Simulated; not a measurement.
# ZnS (F-43m): Br_S, q = +1, part 2 of 2

Aim: the structure, spin and electronic states of Br_S in ZnS (F-43m) with charge +1. The model is a cell of 54 host atoms with 1 S taken out and 1 Br put in.

Plane-wave PAW DFT, r2SCAN; relaxation and single points of a defect supercell at fixed charge in a uniform background.

So far: Set-up; Geometry, r2SCAN.

## 3. Levels and charges at this geometry

Level of this step: plane-wave PAW DFT, r2SCAN; single point of a charged defect supercell on the structure relaxed with r2SCAN; PAW set soft_1.

Defect states can disperse in a cell of this size, so the energy is taken again at a 2×2×2 shifted mesh, on the relaxed structure. This run also reports how far each state near the gap is spread.

The sampling is now a 2×2×2 shifted mesh.

qp1.point/input.yaml reads:

```yaml
crystal:
  checkpoint: "../qp1.relax.run"
  host: checkpoint
total_charge: 1
basis:
  ecutwfc: 500
  xc_grid: 2
hamiltonian:
  xc: r2scan
  pseudopotentials: { kind: paw, paw: { folder: soft_1 } }
kpoints:
  mp_grid: { grid: [2, 2, 2], shift: [0.5, 0.5, 0.5] }
scf:
  occupations: { method: fermi_dirac, width: 0.01 }
  max_iter: 60
output:
  forces: true
  eigenvalues: true
  charged_corrections:
    epsilon: 6.09
    static_epsilon: 9.21
    defect_position: [0.25, 0.583333, 0.583333]
  eigenstates: { localisation: true }
  populations: true
  band_densities: [{ bands: [v1, v1] }, { bands: [c1, c1] }]
  write_density: true
  write_potential: true
  volumetric_format: npy
checkpoint:
  read: "../qp1.relax.run"
  write: "../qp1.point.run"
  compress: false
  write_wavefunctions: false
  write_every: 100000
```

On the command line:

```
> dft run input.yaml --threads 4 --pin off --max-ram 15073MiB --backend cpu --events-out ev --progress --plain --runs-dir out
```

Numbers of over 12 decimals in the logs are rounded to 6 here.

The log of the run:

```text
[...]
crystal.checkpoint: the structure is that of <dir>, a `relax` run, at its step 5: its result, under r2scan at a charge of 1 e; 54 atoms read, 0 with a starting moment; crystal.structure_sha256 for this input is
[...]
Crystal: 54 atoms, lattice volume = 1057.178 Å³
Basis set: ecut = 500 eV, 26813 PW (Γ), exchange–correlation on 180×180×180 points (8 copies of the dense FFT grid, shifted against one another)
Bands: 297, of which v1, the nominal top of the filled ones, is band 243 counted from 1 (242 counted from 0)
Symmetry: 1 space group operations
[...]
k-points: 4 of 8 (time reversal used)
[...]
Stability of the state it starts from, as read at its close in the unpolarized treatment: not read negative (Ritz values of 1 − χ₀K, real part plus size of imaginary part, from 1.1 to 1.9, by its mixing steps under no symmetry)
[...]
SCF iter   7: F=-116196.678459 eV  HF=-116196.678459 eV  |F-HF|=1.87e-8  |Δ(HF+E_count)|=   6.35e-7  Δρ=2.75e-6  dr2=6.46e-8  dr2_τ=5.16e-9  ethr=2.06e-11  ⟨swp⟩=17.0  Hψ=12643  notcnv=0
SCF 1 converged in 7 iterations: F = -116196.678459 eV  dr2 = 6.46e-8
[...]
SCF converged after 7 iterations
Free energy (F): -116196.678459 eV
[...]
Internal energy: -116196.678459 eV  (E = F + TS)
E sigma→0 (E₀):  -116196.678459 eV
Fermi energy:    7.154687 eV
[...]
--- Forces (eV/Å), atoms counted from 1 ---
  atom   1  Zn     0.02288067     0.02778940     0.02813251
  atom   2  S     -0.02702803    -0.02586614    -0.02839925
  [... 5 atoms left out ...]
  atom   8  S     -0.01685936    -0.01750412    -0.02610845
  [... 1 atom left out ...]
  atom  10  Br    -0.03194651    -0.03248087    -0.04693967
  [... 3 atoms left out ...]
  atom  14  S     -0.00690822    -0.03330320    -0.03119359
  [... 1 atom left out ...]
  atom  16  S     -0.01874634    -0.04609773    -0.01768954
  atom  17  Zn     0.00803408     0.03211306     0.03549400
  [... 11 atoms left out ...]
  atom  29  Zn     0.03048855     0.01174488     0.03002897
  [... 3 atoms left out ...]
  atom  33  Zn     0.01730619     0.02192644     0.02469878
  [... 1 atom left out ...]
  atom  35  Zn     0.01779860     0.01633448     0.01528277
  [... 10 atoms left out ...]
  atom  46  S     -0.02510609    -0.02341659    -0.02127722
  [... 5 atoms left out ...]
  atom  52  S     -0.03046076    -0.03746835    -0.00740463
  [... 2 atoms left out ...]
  max |Σ_I F_I| component: 8.06e-4 eV/Å
--- Charged-cell corrections in eV (Makov–Payne, q = +1.000 e, ε = 6.090 of the electrons, 9.210 with the ions) ---
[...]
E_corr1          = +0.335193  (monopole, q²α_M/2εL)
  F Makov-Payne    = n/a  (the rows are of the electrons' constant alone; dft place-levels tells what screens the charge)
[...]
--- Band table (eV) ---
[...]
[... further k-points left out ...]
--- Löwdin populations: 54 sites ---
  site symbol       q [e]
     0     Zn     10.6708
     1      S      7.1262
  [... 5 atoms left out ...]
     7      S      7.1210
  [... 1 atom left out ...]
     9     Br      7.6034
  [... 3 atoms left out ...]
    13      S      7.1209
  [... 1 atom left out ...]
    15      S      7.1213
    16     Zn     10.6846
  [... 11 atoms left out ...]
    28     Zn     10.6845
  [... 3 atoms left out ...]
    32     Zn     10.6840
  [... 1 atom left out ...]
    34     Zn     10.6829
  [... 10 atoms left out ...]
    45      S      7.1209
  [... 5 atoms left out ...]
    51      S      7.1208
  [... 2 atoms left out ...]
  spilling = 0.010333 (of n_electrons = 486.000000)
--- Band densities, each state counted as filled ---
  window                                       electrons  max residual (eV)  cut levels
  bands: [v1, v1]                               2.000000             3.1e-9           1
  bands: [c1, c1]                               2.000000             1.8e-4           0
```

The job ended after 3.9 min (4 threads of Arm Neoverse V1, shared host; peak memory 7.1 GiB).

Under r2SCAN at a 2×2×2 shifted mesh the largest force component on this structure is 0.05 eV/Å.

States next to the filling edge at the first k-point, on the run's own zero (eigenstates.tsv). The participation number counts the atoms that a state is spread over, of 54; bands count from 0.

```tsv
spin	band	energy (eV)	occupation	participation	largest share on	share
both	237	4.942	2.00	38.1	S48	0.04
both	238	5.062	2.00	40.1	S36	0.04
both	239	5.133	2.00	41.7	S36	0.04
both	240	5.133	2.00	41.7	S36	0.04
both	241	5.551	2.00	38.9	S42	0.04
both	242	5.552	2.00	38.9	S34	0.04
both	243	8.751	0.00	52.4	Zn35	0.03
both	244	9.461	0.00	43.9	Zn35	0.04
both	245	9.638	0.00	49.8	Zn35	0.04
both	246	9.677	0.00	42.9	Zn17	0.04
both	247	9.827	0.00	42.6	Zn17	0.05
```

Under r2SCAN at the first k-point of a 2×2×2 shifted mesh, the highest filled state is spread over 39 of 54 atoms, and the lowest empty one, 3.20 eV above it, is spread over 52 of 54 atoms.

Löwdin populations of the atoms near the centre, and their excess over far atoms of the same element, which can also hold differences between inequivalent host sites (the log counts sites from 0):

```tsv
atom	distance from the centre (Å)	electrons	excess
Br10	0.02	7.603	-
Zn35	2.61	10.683	0.011
Zn33	2.61	10.684	0.012
Zn17	2.62	10.685	0.012
Zn29	2.63	10.684	0.012
S52	3.82	7.121	-0.005
S14	3.82	7.121	-0.005
S46	3.83	7.121	-0.005
```

Smooth density of the highest filled band in the ac plane at fractional y = 0.583, through the centre, with atoms of S and Br within 0.45 Å of it.

Ten steps, logarithmic in the rise over the least value, from '_' (-0.05 × 1e-2 Å⁻³) to '@' (1.29 × 1e-2 Å⁻³), each cell a mean:
```
--====++##@@@@%%**++==--====**##@@@@%%**++========**##@@%%##++==
++==--==**%%@@##==####++----==**%%@@##++##**==----==**%%##==++**
##++==--==++****##@@@@##++----==++****%%@@%%**==----==++****%%%%
%%**==------==++##%%@@##**==----==++##%%@@@@##++==----==++**%%%%
##**==--------==++**##**++==------==++**######++==------==++**##
++++==------------==++++====--==------==++++++==----------====++
++==----======------====++====++++++==--==++++======++++++====++
====----==++**++==----======++##%%%%##++====**++==**##%%##**====
==------==**##**++==------==++##%%@@%%##++========**%%@@@@%%**==
++==----==++**==__======----==++##%%**++**++==----++**%%%%++++**
##++==------======****++==----==++****%%@@%%**==----==++**##%%%%
%%**==--------==++****++==------==++##%%@@%%##++------==**%%@@@@
##**==----------====++====--------==++**####**++==------==++####
++++==----==------------------==------==++++++==----==----==++++
**++====++++++====----======++++++++==--==++**++==++**++++==--==
****++++##%%%%##++==--==++++++######**==--++****++**%%%%##**====
======++##@@@@%%**++======++++##%%@@%%**==--====++**%%@@@@%%**==
++==--==**%%@@##==##**++======**##%%**==**++==--==++##%%%%++**##
%%++==--==++****##@@%%##++----==++****##%%##**==--==++****##@@@@
%%**++----====++##@@@@##**==------==**%%@@%%**++------==++##@@@@
##**++--------==++**##**++==--------==**####**==--------==++####
++++==------------==++====----====----====++====----------==++++
**++====++++++==----==++====++****++==--==++++======++++==----++
++**++++##%%%%**++--==++++++**##%%%%##++====**++==**######++====
```
Columns run along a (11.4 Å), rows up along c (11.4 Å). Atoms in or near the plane, at fractional coordinates: S at (0.25, 0.25), Br at (0.25, 0.58), S at (0.25, 0.92), S at (0.59, 0.25), S at (0.59, 0.58), S at (0.58, 0.92), S at (0.92, 0.25), S at (0.92, 0.58), S at (0.92, 0.92).

Smooth density of the lowest empty band in the ac plane at fractional y = 0.583, through the centre, with atoms of S and Br within 0.45 Å of it.

Ten steps, logarithmic in the rise over the least value, from '_' (0.02 × 1e-2 Å⁻³) to '@' (1.04 × 1e-2 Å⁻³), each cell a mean:
```
**######++++####%%##::==++++++++%%%%%%##**++++**++::++%%%%##**++
==++**++==**%%%%##%%##::==++====%%@@%%%%%%++==++++::==%%%%##%%##
##::::--::==%%@@@@@@%%==--====--++%%%%%%%%##..--======##@@@@@@@@
%%++::....__==##%%%%##++==++++++--==##%%%%##--..==++++++**%%@@@@
++++==--::..__::======++********++==--==++++----==++****++====++
++++++==--::....::==++**######**++++==++++++++++++++++********++
##****++--::::..::==**########++==----==++****++++==--==++****##
******++----====::::==****##**==++**++----++++++==::::==++++==++
==++++==..==******==::==++++====%%@@%%%%++::======::==##%%%%##++
**==----__++##**==**++..::--::==%%@@%%%%%%++__::--::==######@@@@
##==::..__--####******==........**@@@@####**::__::::::**####%%@@
**==::....__--******++==::::..__..++####**++::::--------++**####
==----::::..____....::------::::__..::==++++++++======--====++++
##**++==::....::--==++++++++==--....==**########**++======++**##
######++--::------++********++====::--**##%%%%%%##**++====++**##
######**====####**==++**##**++++####++==**##%%####++++####++==**
++####**++**%%@@@@##==++##**==++@@@@@@##++**######====%%@@@@##==
==++****++++####%%@@**==****++--%%@@%%####==++****====%%%%%%%%%%
##==========**####%%##==++****++++%%@@%%%%**::--======##@@%%%%@@
##++====------**####**----++****++++##%%%%**--..::----==**######
==++++====--::::----::::--==++++++==--------------------====----
####****++--::::----====++++================++++==--::--==++****
%%%%%%##++--..__::==++++**++==--....--++******++++==::..::++####
%%%%%%##++--==++--::==++****++==++++====++******++--==++++==++##
```
Columns run along a (11.4 Å), rows up along c (11.4 Å). Atoms in or near the plane, at fractional coordinates: S at (0.25, 0.25), Br at (0.25, 0.58), S at (0.25, 0.92), S at (0.59, 0.25), S at (0.59, 0.58), S at (0.58, 0.92), S at (0.92, 0.25), S at (0.92, 0.58), S at (0.92, 0.92).

Electrostatic potential energy in the ac plane at fractional y = 0.583, through the centre, with atoms of S and Br within 0.45 Å of it. With pseudopotentials it is smooth inside the atoms' cores, unlike the true potential.

Ten even steps from '_' (-37 eV) to '@' (11 eV), each cell a mean:
```
%%####%%%%**..__::**%%%%####%%%%++....--##%%####%%%%##--__..==%%
%%@@@@@@@@##........**%%@@@@@@%%++__....::##@@@@@@@@%%--__::..==
##@@@@@@@@@@**....__--%%@@@@@@@@%%==....__++%%@@@@@@@@##::..__..
##@@@@@@@@@@@@##++--++%%@@@@@@@@@@%%**==--**%%@@@@@@@@@@%%++====
%%@@@@@@@@@@@@@@@@%%%%%%@@@@@@@@@@@@@@%%%%%%@@@@@@@@@@@@@@@@%%%%
%%@@@@@@@@@@@@@@@@@@%%%%%%@@@@@@@@@@@@@@%%%%%%@@@@@@@@@@@@@@%%%%
**%%@@@@@@@@@@@@@@@@%%****%%@@@@@@@@@@@@##++++##@@@@@@@@@@@@%%**
**##%%@@@@##****%%%%%%##**##%%%%%%####%%%%**==++##@@%%####%%%%##
%%%%%%@@%%++..__..++%%@@%%%%%%%%++....--##%%####%%%%##--..::++%%
%%@@@@@@@@**________==%%@@@@@@@@++__....::##@@@@@@@@%%--__::..==
##@@@@@@@@%%++______..##@@@@@@@@%%==....__==%%@@@@@@@@##::..__..
##@@@@@@@@@@@@**--::==##@@@@@@@@@@%%**----**%%@@@@@@@@@@##++--==
%%@@@@@@@@@@@@@@@@%%%%%%@@@@@@@@@@@@@@%%%%%%@@@@@@@@@@@@@@@@%%%%
%%%%@@@@@@@@@@@@@@@@@@@@@@@@@@@@@@@@@@@@%%%%%%@@@@@@@@@@@@@@@@%%
++**%%@@@@@@@@@@@@@@%%##%%@@@@@@@@@@@@@@%%++++##@@@@@@@@@@@@%%##
++==**%%@@%%####%%@@%%****##@@@@%%####%%%%**==++%%@@%%####%%%%%%
%%####%%%%**::..--**%%##**##%%%%++....--##%%####%%%%##--..::++%%
%%@@@@@@@@##........**%%%%%%@@%%++__....::##@@@@@@@@%%--__::__==
##@@@@@@@@@@++....__--%%@@@@@@@@%%==....__==%%@@@@@@@@##::..__..
##@@@@@@@@@@@@##==--++%%@@@@@@@@@@%%**==--**%%@@@@@@@@@@%%++--==
%%@@@@@@@@@@@@@@@@%%%%@@@@@@@@@@@@@@@@%%%%%%@@@@@@@@@@@@@@@@%%%%
%%%%@@@@@@@@@@@@@@%%%%%%@@@@@@@@@@@@@@@@%%%%%%@@@@@@@@@@@@@@@@%%
++**%%@@@@@@@@@@@@%%**++**%%@@@@@@@@@@@@##++++##@@@@@@@@@@@@%%##
++==**%%@@%%####%%%%##====##%%@@%%##%%%%%%**==++%%@@%%####%%%%%%
```
Columns run along a (11.4 Å; values clipped at the 3rd and 97th percentile), rows up along c (11.4 Å). Atoms in or near the plane, at fractional coordinates: S at (0.25, 0.25), Br at (0.25, 0.58), S at (0.25, 0.92), S at (0.59, 0.25), S at (0.59, 0.58), S at (0.58, 0.92), S at (0.92, 0.25), S at (0.92, 0.58), S at (0.92, 0.92).

From the caveats of place-levels on the r2SCAN run of this state at a 2×2×2 shifted mesh, each cut to its opening words:

- charge +1: it parts from the run at its places by a charge that spreads by about 3.2 Å along one vector (1.6 Å or more is wide), by its potential at epsilon 6.09, taken [...]

## 4. Outcome

```
charge                                                                 : +1
total moment                                                           : none, the run has no spin polarisation
energy gained in the first finished relaxation of this state as set up : 1.61 eV, from the randomly displaced start
largest displacement from the ideal sites                              : 0.29 Å
neighbours of Br10                                                     : Zn 2.60, Zn 2.62, Zn 2.63, Zn 2.63, S 3.82, S 3.82, S 3.82, S 3.83, S 3.83, S 3.83, S 3.83, S 3.83, S 3.83, S 3.84 Å
move of Br10 off its site                                              : 0.01 Å
highest filled state at the first k-point                              : spread over 39 of 54 atoms
lowest empty state at the first k-point                                : 3.20 eV above it, spread over 52 of 54 atoms
```

**Reading.** At charge +1 the cell relaxes by 1.61 eV from its start (a figure that depends in part on that start) in its first finished relaxation; after the last one (r2SCAN) atoms stand up to 0.29 Å from the ideal sites; at the first k-point the highest filled state is spread over 39 of 54 atoms and the lowest empty one lies 3.20 eV above it. place-levels (r2SCAN) holds charge +1 at 0 μB, and puts (+1/0) at 2.70 eV (with band filling) above the valence top, with a gap of 2.70 eV. The energy fell by 1.614 eV from the randomly displaced start; against the sites as typed, Zn17 ends farthest off, by 0.29 Å, once the mean shift is taken out. Against a neutral run at the same places, place-levels reads the difference in charge as wide (3.23 Å where it is widest against the cell, wide from 1.62 Å); the carrier so read can be that of either run. What this leaves open: r2SCAN makes the gap too small and tends to spread out bound carriers.

[Logs are printed without paths, hosts, clocks, repeated set-up lines and the standing remarks that a program may print on its own settings, such as how far it seeks lower states.]

[Hosts, paths, dates, database ids (printed as entryN), source tags and the programs' standing remarks are cut or masked in the printed files.]

[A defect's name tells the site on which it was built; relaxed atoms can leave that site.]

[For some hosts the program warned that the k-mesh of the response run may be too coarse for force constants and the static dielectric constant; such warnings are not shown here.]
